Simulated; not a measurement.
# Charge state +1 of Si_Mg in MgH2 (Pbcn), part 3 of 3

Wanted: the geometry of Si_Mg at charge +1 in MgH2 (Pbcn), and the states that it brings. We take a cell of 96 host atoms with 1 Mg taken out and 1 Si put in.

Plane-wave PAW DFT, PBEsol; relaxation and single points of a defect supercell at fixed charge in a uniform background.

So far. Step 3 (Levels and charges at this geometry): Under PBEsol at the first k-point of a 2×2×2 shifted mesh, the highest filled state is spin up, spread over 25 of 96 atoms, and the lowest empty one, 0.24 eV above it, is spin down, spread over 27 of 96 atoms.

**4. A faulty input**

Level of this step: plane-wave DFT, PBEsol; single point of a charged defect supercell on the structure relaxed with PBEsol, settings changed.

The same state is set up once more, with less care.

The cell differs from the one that the last finished run ended in (a 8.952 → 6.266 Å, b 10.787 → 7.551 Å, c 9.789 → 6.853 Å).

Contents of qp1_M1.try0/input.yaml:

```yaml
crystal:
  lattice:
    - [6.26644411, 0.0, 0.0]
    - [0.0, 7.55113643, 0.0]
    - [0.0, 0.0, 6.85250334]
  atoms:
    - { symbol: Mg, position: [0.24882969, 0.41049768, 0.37214929] }
    - { symbol: Mg, position: [-0.00409118, 0.33528791, 0.12446167] }
[... 2 atom lines left out ...]
    - { symbol: H, position: [0.36577168, 0.44813374, 0.21233204] }
[... 25 atom lines left out ...]
    - { symbol: H, position: [0.39426303, 0.79145815, 0.44824505] }
[... 1 atom line left out ...]
    - { symbol: H, position: [0.38650075, 0.57381929, 0.44902532] }
[... 1 atom line left out ...]
    - { symbol: H, position: [0.39777514, 0.68937767, 0.23167211] }
[... 32 atom lines left out ...]
    - { symbol: H, position: [0.63376541, 0.44735034, 0.53874331] }
[... 5 atom lines left out ...]
    - { symbol: Mg, position: [0.49879596, 0.83911569, 0.12022188] }
[... 1 atom line left out ...]
    - { symbol: Si, position: [0.49960838, 0.67703577, 0.37560909] }
[... 1 atom line left out ...]
    - { symbol: H, position: [0.60356353, 0.79217844, 0.30263791] }
[... 3 atom lines left out ...]
    - { symbol: H, position: [0.61087995, 0.69754458, 0.0426066] }
[... 1 atom line left out ...]
    - { symbol: H, position: [0.61443371, 0.57461085, 0.30273059] }
[... 1 atom line left out ...]
    - { symbol: Mg, position: [0.49969361, 0.83898703, 0.63052386] }
[... 7 atom lines left out ...]
    - { symbol: H, position: [0.60144771, 0.68923611, 0.51937585] }
[... 1 atom line left out ...]
    - { symbol: H, position: [0.63385311, 0.55178175, 0.78760709] }
  host:
    repeats: [2, 2, 2]
    atoms:
      - { symbol: Mg, position: [0.5, 0.83046813, 0.75] }
      - { symbol: Mg, position: [0.0, 0.66953187, 0.25] }
      # ... 10 more atoms of the perfect host
total_charge: 1
basis:
  ecutwfc: 420
  xc_grid: 2
hamiltonian:
  xc: pbesol
kpoints:
  mp_grid: { grid: [1, 1, 1], shift: [0.25, 0.25, 0.25] }
magnetization:
  spin_polarized: true
  initial_magnetization: 1
  spin_locking: { lock_magnetization: hard }
scf:
  occupations: { method: fixed }
  max_iter: 75
output:
  forces: true
  eigenvalues: true
  charged_corrections:
    epsilon: [4.23, 4.33, 4.34]
    static_epsilon: [11.82, 11.4, 11.83]
    defect_position: [0.5, 0.665234, 0.375]
```

The run is started by

```
> dft run input.yaml --threads 4 --pin off --max-ram 7536MiB --backend cpu --events-out ev --progress --plain --runs-dir out
```

Numbers of over 12 decimals in the logs are rounded to 6 here.

The program printed:

```text
[...]
Crystal: 96 atoms, lattice volume = 324.252 Å³
Basis set: ecut = 420 eV, 6339 PW (Γ), exchange–correlation on 90×108×96 points (8 copies of the dense FFT grid, shifted against one another)
Bands: 285, of which v1, the nominal top of the filled ones, is band 189 counted from 1 (188 counted from 0)
Symmetry: 1 space group operations
[...]
k-points: 1
[...]
Starting moments: Σ|m| = 1 μB on 96 of 96 sites
[...]
SCF iter   1: F=—  HF=-60654.985498 eV  |F-HF|=—  |Δ(HF+E_count)|=         —  Δρ=1.20e-1 (↑1.19e-1 ↓1.20e-1)  dr2=9.53e1  dr2_m=1.35e-2  M=1.000 μB ∫|m|=1.001 μB  β_m=0.30  ethr=3.10e-3  ⟨swp⟩=5.0  Hψ=1838  notcnv=0  defer=185
[...]
SCF iter   9: F=-60615.508835 eV  HF=-60615.508835 eV  |F-HF|=3.45e-9  |Δ(HF+E_count)|=   1.05e-9  Δρ=4.19e-7 (↑4.19e-7 ↓3.73e-7)  dr2=4.27e-9  dr2_m=6.99e-11  M=1.000 μB ∫|m|=1.034 μB  ethr=6.55e-12  ⟨swp⟩=3.0  Hψ=1057  notcnv=0
SCF 1 converged in 9 iterations: F = -60615.508835 eV  dr2 = 4.27e-9
[...]
SCF converged after 9 iterations
[...]
Magnetization: 1.0000 μB (189.0000 up, 188.0000 down)
Absolute magnetization: 1.0333 μB (∫|ρ↑−ρ↓|, with the PAW one-centre terms)
[...]
Per-site moments (μB) at R_I (Å): [(0.000631431, 0.542888), (0.000448978, 0.549806), (0.000418454, 0.547711), [... 93 left out ...]
Free energy (F): -60615.508835 eV
[...]
Internal energy: -60615.508835 eV  (E = F + TS)
E sigma→0 (E₀):  -60615.508835 eV
Fermi energy:    18.681310 (↑ 18.681310, ↓ 14.748897) eV
[...]
--- Forces (eV/Å), atoms counted from 1 ---
  atom   1  Mg     1.34990078    -1.03212923     1.53849532
  atom   2  Mg    -0.65689309     3.76385582     0.39382653
  [... 2 atoms left out ...]
  atom   5  H      1.82871789     1.54099067    -0.11048783
  [... 25 atoms left out ...]
  atom  31  H     -4.58410934     4.21487690     2.77638402
  [... 1 atom left out ...]
  atom  33  H     -5.01784167    -6.95123215     3.33456375
  [... 1 atom left out ...]
  atom  35  H     -4.71691223     0.97383407    -6.18875402
  [... 32 atoms left out ...]
  atom  68  H     -1.82598457     1.61019294     0.11139657
  [... 5 atoms left out ...]
  atom  74  Mg     0.02656316     2.14804122     2.39707724
  [... 1 atom left out ...]
  atom  76  Si     0.00578714    -3.38674239    -0.14584581
  [... 1 atom left out ...]
  atom  78  H      4.48513714     4.25000213    -2.67464372
  [... 5 atoms left out ...]
  atom  84  H      5.03912004    -6.75022657    -3.24865830
  [... 9 atoms left out ...]
  atom  94  H      4.79976959     1.00779028     6.19279774
  [... 2 atoms left out ...]
  max |Σ_I F_I| component: 1.70e-5 eV/Å
[...]
--- Band table (eV) ---
[...]
```

Run time: 17 s. Hardware: 4 threads of Arm Neoverse V1, shared host; peak memory 1.2 GiB.

The run finished. A setting was moved off its sound value on purpose, so it serves as a test and not as the result.

The fault put into the input: a lattice far too small.

What was changed: crystal.lattice.

From the caveats of place-levels on the PBEsol run of this state at a 2×2×2 shifted mesh, each cut to its opening words:

- charge +1 (1 μB): it parts from the run at its places by a charge that spreads by about 2 Å along one vector (1.7 Å or more is wide), by the spins about the atoms, where the [...]
- charge +1 (1 μB): its displacements don't fall off away from the defect: farther atoms stand 0.021 Å off the host's places

**5. Outcome**

```
charge                                                                 : +1
total moment                                                           : 1.00 μB, locked in the input
energy gained in the first finished relaxation of this state as set up : 1.87 eV, from the randomly displaced start
largest displacement from the ideal sites                              : 0.32 Å
neighbours of Si76                                                     : H 1.67, H 1.67, H 1.68, H 1.68, H 1.71, H 1.71 Å
move of Si76 off its site                                              : 0.13 Å
highest filled state at the first k-point                              : spin up, spread over 25 of 96 atoms
lowest empty state at the first k-point                                : 0.24 eV above it, spin down, spread over 27 of 96 atoms
largest contact hyperfine coupling                                     : -1453 MHz (29Si, Si76)
```

**Reading.** At charge +1 the cell relaxes by 1.87 eV from its start (a figure that depends in part on that start) in its first finished relaxation; after the last one (PBEsol) atoms stand up to 0.32 Å from the ideal sites; at the first k-point the highest filled state is spread over 25 of 96 atoms and the lowest empty one lies 0.24 eV above it. place-levels (PBEsol) holds charge +1 at 1 μB, and puts (+2/+1) at 2.49 eV (no change of the lowest state) and (+1/0) at 2.47 eV (no change of the lowest state) above the valence top, with a gap of 3.40 eV. The energy fell by 1.868 eV from the randomly displaced start; against the sites as typed, H84 ends farthest off, by 0.32 Å, once the mean shift is taken out. Against a neutral run at the same places, place-levels reads the difference in charge as wide (1.98 Å where it is widest against the cell, wide from 1.70 Å); the carrier so read can be that of either run. Keep in mind: the images are only 9.0 Å apart; PBEsol makes the gap too small and tends to spread out bound carriers.

[Logs are printed without paths, hosts, clocks, repeated set-up lines and the standing remarks that a program may print on its own settings, such as how far it seeks lower states.]

[Hosts, paths, dates, database ids (printed as entryN), source tags and the programs' standing remarks are cut or masked in the printed files.]

[A defect's name tells the site on which it was built; relaxed atoms can leave that site.]

[For some hosts the program warned that the k-mesh of the response run may be too coarse for force constants and the static dielectric constant; such warnings are not shown here.]
